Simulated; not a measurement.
An input for the program (GaP (P6_3mc)):

```yaml
crystal:
  lattice:
    - [3.8417188846, 0.0, 0.0]
    - [-1.9208594423, 3.3270261483, 0.0]
    - [0.0, 0.0, 6.33293273]
  atoms:
    - { symbol: Ga, position: [0.66666667, 0.33333333, 0.50005449] }
    - { symbol: Ga, position: [0.33333333, 0.66666667, 5.449e-05] }
    - { symbol: P, position: [0.66666667, 0.33333333, 0.87394551] }
    - { symbol: P, position: [0.33333333, 0.66666667, 0.37394551] }
kpoints:
  mp_grid: { grid: [6, 6, 4] }
  band_path:
    path:
      - [0.0, 0.0, 0.0]
      - [0.5, 0.0, 0.0]
      - [0.33333333, 0.33333333, 0.0]
      - [0.0, 0.0, 0.5]
      - [0.5, 0.0, 0.5]
      - [0.33333333, 0.33333333, 0.5]
    npoints: 1
hamiltonian:
  xc: hse06
  pseudopotentials: { kind: paw, paw: { folder: soft_1 } }
scf:
  occupations: { method: fixed }
  n_extra_bands: 5
output:
  eigenvalues: true
  write_density: true
  write_potential: true
  elf: true
  volumetric_format: npy
```

```sh
dft run input.yaml --threads 3 --pin off --max-ram 92160MiB --backend cuda --events-out ev --progress --plain --runs-dir out --devices 1 --max-vram 13GiB
```

Q: How long will it take on 1 × NVIDIA H100 80GB HBM3 (shared by 6 runs) with 3 threads of AMD EPYC 7R13 (Zen 3), shared host, and how much memory?

It took 40 s; on shared hardware allow 20 s to 80 s. Peak host memory was 1.3 GiB. The sizes that set the cost: 1581 plane waves a state, 21 irreducible k points and 15 SCF cycles.

Exact exchange couples every pair of k points and filled bands, so it costs far more than a semilocal run.

[Paths, hosts, dates, memory and timing lines, banners, echoed tables and standing remarks are left out of the program output.]

[Logs are printed without paths, hosts, clocks, repeated set-up lines and the standing remarks that a program may print on its own settings, such as how far it seeks lower states.]

[Runs of the session that timed out or met a known fault of the program may be left out.]

[Cells called generated may have been cut or substituted from an entry of the Crystallography Open Database or the Materials Project.]

[Hosts, paths, dates, database ids (printed as entryN), source tags and the programs' standing remarks are cut or masked in the printed files.]
